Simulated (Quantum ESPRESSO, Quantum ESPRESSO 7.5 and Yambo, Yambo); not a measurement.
# Excitons of PbI2 (P-3m1) on ever denser meshes

Wanted: excitons and ε₂ of PbI2 (P-3m1), with cost.

Calculated with Quantum ESPRESSO 7.5 and Yambo 5.3.0; PBE and many-body steps on it, plane waves.

## (1) Starting point

It takes space group P-3m1 (No. 164, trigonal). Conventional cell: a = 4.555 Å, b = 4.555 Å, c = 6.977 Å, α = 90.00°, β = 90.00°, γ = 120.00°. Pb has 6 I at 3.21 Å nearest. Nearest to I lie 3 Pb at 3.21 Å. Farther neighbours and most contacts between anions are not listed.

As a file:

```cif
data_structure
_symmetry_space_group_name_H-M 'P 1'
_symmetry_Int_Tables_number 1
_cell_length_a 4.5550
_cell_length_b 4.5550
_cell_length_c 6.9770
_cell_angle_alpha 90.000
_cell_angle_beta 90.000
_cell_angle_gamma 120.000
_cell_volume 125.36
loop_
_atom_site_label
_atom_site_type_symbol
_atom_site_fract_x
_atom_site_fract_y
_atom_site_fract_z
_atom_site_occupancy
Pb1 Pb 0.00000 0.00000 0.00000 1
I2 I 0.33333 0.66667 0.26500 1
I3 I 0.66667 0.33333 0.73500 1
```

The cell and positions come from the Crystallography Open Database and are kept as given unless a step says otherwise. Spin-orbit coupling is left out unless a step names it.

## (2) Empty states on the mesh, 3×3×2 mesh, 220 bands

This step: Quantum ESPRESSO 7.5; DFT, PBE, plane waves, norm-conserving pseudopotentials.

The sums over transitions need many empty states on a uniform mesh; this step solves for them.

pw.in

```
&control
  calculation = 'nscf'
  prefix = 'x'
  outdir = 'o'
  pseudo_dir = 'pseudo'
/
&system
  ibrav = 0
  nat = 3
  ntyp = 2
  ecutwfc = 76.0
  nbnd = 220
  force_symmorphic = .true.
/
&electrons
  conv_thr = 1e-9
  electron_maxstep = 80
  diago_full_acc = .true.
  diago_thr_init = 5e-6
/
ATOMIC_SPECIES
  Pb 207.2 Pb.upf
  I 126.9 I.upf
CELL_PARAMETERS angstrom
  4.5550000000 0.0000000000 0.0000000000
  -2.2775000000 3.9447457142 0.0000000000
  0.0000000000 0.0000000000 6.9770000000
ATOMIC_POSITIONS crystal
  Pb 0.0000000000 0.0000000000 0.0000000000
  I 0.3333333333 0.6666666667 0.2650000000
  I 0.6666666667 0.3333333333 0.7350000000
K_POINTS automatic
  3 3 2 0 0 0
```

The run is started by

```bash
$ OMP_NUM_THREADS=1 mpirun -n 16 pw.x -nk 4 -in pw.in > pw.out
```

The log of the run:

```text
Program PWSCF v.7.5 starts

     This program is part of the open-source Quantum ESPRESSO suite
     for quantum simulation of materials; please cite
         "P. Giannozzi et al., J. Phys.:Condens. Matter 21 395502 (2009);
         "P. Giannozzi et al., J. Phys.:Condens. Matter 29 465901 (2017);
         "P. Giannozzi et al., J. Chem. Phys. 152 154105 (2020);
     in publications or presentations arising from this work. More details at

     Atomic positions and unit cell read from directory:
     o/x.save/

     Message from routine setup:
[...]
29.2808  29.4174  29.4352  29.9877  30.5339  30.7154  30.8753  31.9402
     [... 16 further rows ...]
    71.6151  71.6976  71.8614  72.1528  72.6627  72.7501  72.8052  72.9592
    73.4073  73.6173  74.0528  74.2945

          k = 0.0000 0.3849-0.3264 (  9472 PWs)   bands (ev):

     [... further k-points ...]

     highest occupied, lowest unoccupied level (ev):     6.5136    8.7378

     XML data file, pseudopotentials, collected wavefunctions

=------------------------------------------------------------------------------=
   JOB DONE.
=------------------------------------------------------------------------------=
```

Run time: 19 s. Hardware: 16 MPI ranks of Arm Neoverse V2, shared host; peak memory 1.6 GiB.

Numbers from this step:

| Quantity | Value |
| --- | --- |
| gap | 2.224 eV |
| k of the valence top | 0, 0, -0.5 |
| k of the conduction bottom | 0, 0, -0.5 |
| least direct gap | 2.224 eV |
| k points computed | 6 |
| lowest point of the top converged band, above the valence top | 67.0337 eV |

On this mesh the gap is 2.224 eV.

The density comes from a self-consistent run that is not shown.

## (3) Conversion and set-up

This step: Yambo 5.3.0; conversion and set-up on PBE, plane waves, norm-conserving pseudopotentials.

The states are converted to the many-body program's format and the q mesh is built.

The run is started by

```bash
$ (cd o/x.save; p2y > p2y.log; mv SAVE ../..); yambo > setup.log
```

The log of the run:

```text
 Yambo, version 5.3.0

 [02] CORE Variables Setup
 =========================

  [02.01] Unit cells
  ==================

  Cell kind             :  HCP
  Atoms in the cell     :  Pb  I
  number of Pb atoms    :  1
  number of I  atoms    :  2

  List of atomic masses
  Mass of Pb    :  207.2000
  Mass of I     :  126.9000

  List of atomic coordinates    : [cc]
  Pb1       :  0.000000  0.000000  0.000000  order 1
  I1       : -0.43039E-09   4.9697       3.4939      order 2
  I2       :  4.303851  2.484830  9.690695  order 3

[...]
IBZ Q-points                                      :   6
 BZ  Q-points                                      :  18

 K/Q-points units:
 rlu = crystal or reduced units; cc = cartesian coordinates; iku = interal k-units

 Q [1]          [rlu]:  0.000000  0.000000  0.000000
 Q [2]          [rlu]:  0.000000  0.000000 -0.500000
 Q [3]          [rlu]:  0.30842E-17  0.33333       0.0000
 Q [4]          [rlu]:  0.30842E-17  0.33333     -0.50000
 Q [5]          [rlu]:  0.333333  0.333333  0.000000
 Q [6]          [rlu]:  0.333333  0.333333 -0.500000

  [03.01] X indexes
  =================

   [03.01.01] Sigma indexes
   ========================

 [06] Game Over & Game summary
```

## (4) Screening and self-energy, 3×3×2 mesh, 220 bands, screening to 129.3 eV

Now the one-shot GW correction: screening in the RPA, then the self-energy of the levels asked for.

This step: G0W0 on PBE, plane waves, norm-conserving pseudopotentials.

gw1.in

```
HF_and_locXC
gw0
dyson
ppa
em1d
rim_cut
RandQpts= 1000000
RandGvec= 1 RL
EXXRLvcs= 76 Ry
VXCRLvcs= 304 Ry
Chimod= "HARTREE"
% BndsRnXp
 1 | 220 |
%
NGsBlkXp= 9.5 Ry
% LongDrXp
 1 | 1 | 1 |
%
% GbndRnge
 1 | 220 |
%
DysSolver= "n"
ExtendOut
PPAPntXp= 27.21138 eV
% QPkrange
 2 | 2 | 35 | 38 |
 1 | 1 | 35 | 38 |
%
```

The run is started by

```bash
$ OMP_NUM_THREADS=1 mpirun -n 16 yambo -F gw1.in -J gw1 -C gw1 > gw1.log
```

The log of the run:

```text
 Yambo, version 5.3.0

 [02] CORE Variables Setup
 =========================

  [... cell, symmetries and grids as in the set-up ...]

  [02.05] Energies & Occupations
  ==============================

  [X] === General ===
  [X] Electronic Temperature                        :  0.000000  0.000000 [eV K]
  [X] Bosonic    Temperature                        :  0.000000  0.000000 [eV K]
  [X] Finite Temperature mode                       : no
  [X] El. density                                   :  0.57432E+24 [cm-3]
[...]
Sx RL components                                 :   9487

   QP @ state[ 1 ] K range                          :  1  2
   QP @ state[ 1 ] b range                          :   35   38
   GF energies kind                                 : Perdew, Burke & Ernzerhof(X)+Perdew, Burke & Ernzerhof(C)
   GF WF`s kind                                     : Perdew, Burke & Ernzerhof(X)+Perdew, Burke & Ernzerhof(C)
   Xs energies kind                                 : Perdew, Burke & Ernzerhof(X)+Perdew, Burke & Ernzerhof(C)
   Xs WF`s kind                                     : Perdew, Burke & Ernzerhof(X)+Perdew, Burke & Ernzerhof(C)

 [11] Game Over & Game summary
```

This step gave:

```yaml
g0w0_gap_on_the_points_computed: 3.052 eV
starting_gap_on_the_mesh: 2.224 eV
k_of_the_valence_top: 0, 0, -0.5
k_of_the_conduction_bottom: 0, 0, -0.5
least_direct_g0w0_gap_on_the_computed_points: 3.052 eV
```

The gap on the mesh goes from 2.22 eV to 3.05 eV, a correction of +0.83 eV.

The gap opens by 0.828 eV; the next steps shift the empty bands rigidly by 0.828 eV. The exciton steps add spin-orbit coupling, which this shift does not hold.

## (5) Empty states on the mesh, 3×3×2 mesh, 114 bands

This step: Quantum ESPRESSO 7.5; DFT, PBE with spin-orbit coupling, plane waves, norm-conserving pseudopotentials.

pw.in: that of step 2 with these lines changed.

```diff
@@ -11,4 +11,6 @@
   ecutwfc = 76.0
-  nbnd = 220
+  nbnd = 114
   force_symmorphic = .true.
+  noncolin = .true.
+  lspinorb = .true.
 /
```

The run is started by

```bash
$ OMP_NUM_THREADS=1 mpirun -n 16 pw.x -nk 4 -in pw.in > pw.out
```

The log of the run:

```text
[banner, memory and clock lines left out]
Program PWSCF v.7.5 starts

     Atomic positions and unit cell read from directory:
     o/x.save/

     Message from routine setup:
     using ibrav=0 with symmetry is DISCOURAGED, use correct ibrav instead

     bravais-lattice index     =            0
     lattice parameter (alat)  =       8.6077  a.u.
     unit-cell volume          =     846.0046 (a.u.)^3
     number of atoms/cell      =            3
     number of atomic types    =            2
     number of electrons       =        56.00
[...]
[... 3 further rows ...]
[...]
27.7601  27.7602

          k = 0.0000 0.3849 0.0000 (  9457 PWs)   bands (ev):

  -132.4509-132.4509 -90.8872 -90.8872 -68.5580 -68.5580 -68.5568 -68.5568
[...]
15.8927  15.8927  16.1250  16.1250  16.8595  16.8595  17.8608  17.8608
     [... 3 further rows ...]
    24.6833  24.6833  25.2152  25.2152  25.5508  25.5508  25.8476  25.8476
    26.1837  26.1838

          k = 0.0000 0.3849-0.3264 (  9472 PWs)   bands (ev):

     [... further k-points ...]

     highest occupied, lowest unoccupied level (ev):     6.1244    7.5602

     XML data file, pseudopotentials, collected wavefunctions
```

Run time: 11 s. Hardware: 16 MPI ranks; peak memory 1.6 GiB.

Numbers from this step:

- gap: 1.436 eV
- k of the valence top: 0, 0, -0.5
- k of the conduction bottom: 0, 0, -0.5
- least direct gap: 1.436 eV
- k points computed: 6
- lowest point of the top converged band, above the valence top: 18.98 eV

On this mesh the gap is 1.436 eV.

The density comes from a self-consistent run that is not shown, made with spin-orbit coupling and fully relativistic files.

## (6) Conversion and set-up

This step: Yambo 5.3.0; conversion and set-up on PBE with spin-orbit coupling, plane waves, norm-conserving pseudopotentials.

The run is started by

```bash
$ (cd o/x.save; p2y > p2y.log; mv SAVE ../..); yambo > setup.log
```

The log of the run:

```text
 Yambo, version 5.3.0

 [02] CORE Variables Setup
 =========================

  [02.01] Unit cells
  ==================

  Cell kind             :  HCP
  Atoms in the cell     :  Pb  I
  number of Pb atoms    :  1
  number of I  atoms    :  2

  List of atomic masses
  Mass of Pb    :  207.2000
  Mass of I     :  126.9000

  List of atomic coordinates    : [cc]
  Pb1       :  0.000000  0.000000  0.000000  order 1
  I1       : -0.43039E-09   4.9697       3.4939      order 2
  I2       :  4.303851  2.484830  9.690695  order 3

[...]
IBZ Q-points                                      :   6
 BZ  Q-points                                      :  18

 K/Q-points units:
 rlu = crystal or reduced units; cc = cartesian coordinates; iku = interal k-units

 Q [1]          [rlu]:  0.000000  0.000000  0.000000
 Q [2]          [rlu]:  0.000000  0.000000 -0.500000
 Q [3]          [rlu]:  0.30842E-17  0.33333       0.0000
 Q [4]          [rlu]:  0.30842E-17  0.33333     -0.50000
 Q [5]          [rlu]:  0.333333  0.333333  0.000000
 Q [6]          [rlu]:  0.333333  0.333333 -0.500000

  [03.01] X indexes
  =================

   [03.01.01] Sigma indexes
   ========================

 [06] Game Over & Game summary
```

[end of part 1 of 4]

[Paths, hosts, dates, memory and timing lines, banners, echoed tables and standing remarks are left out of the program output.]

[Logs are printed without paths, hosts, clocks, repeated set-up lines and the standing remarks that a program may print on its own settings, such as how far it seeks lower states.]

[Runs of the session that timed out or met a known fault of the program may be left out.]

[Hosts, paths, dates, database ids (printed as entryN), source tags and the programs' standing remarks are cut or masked in the printed files.]
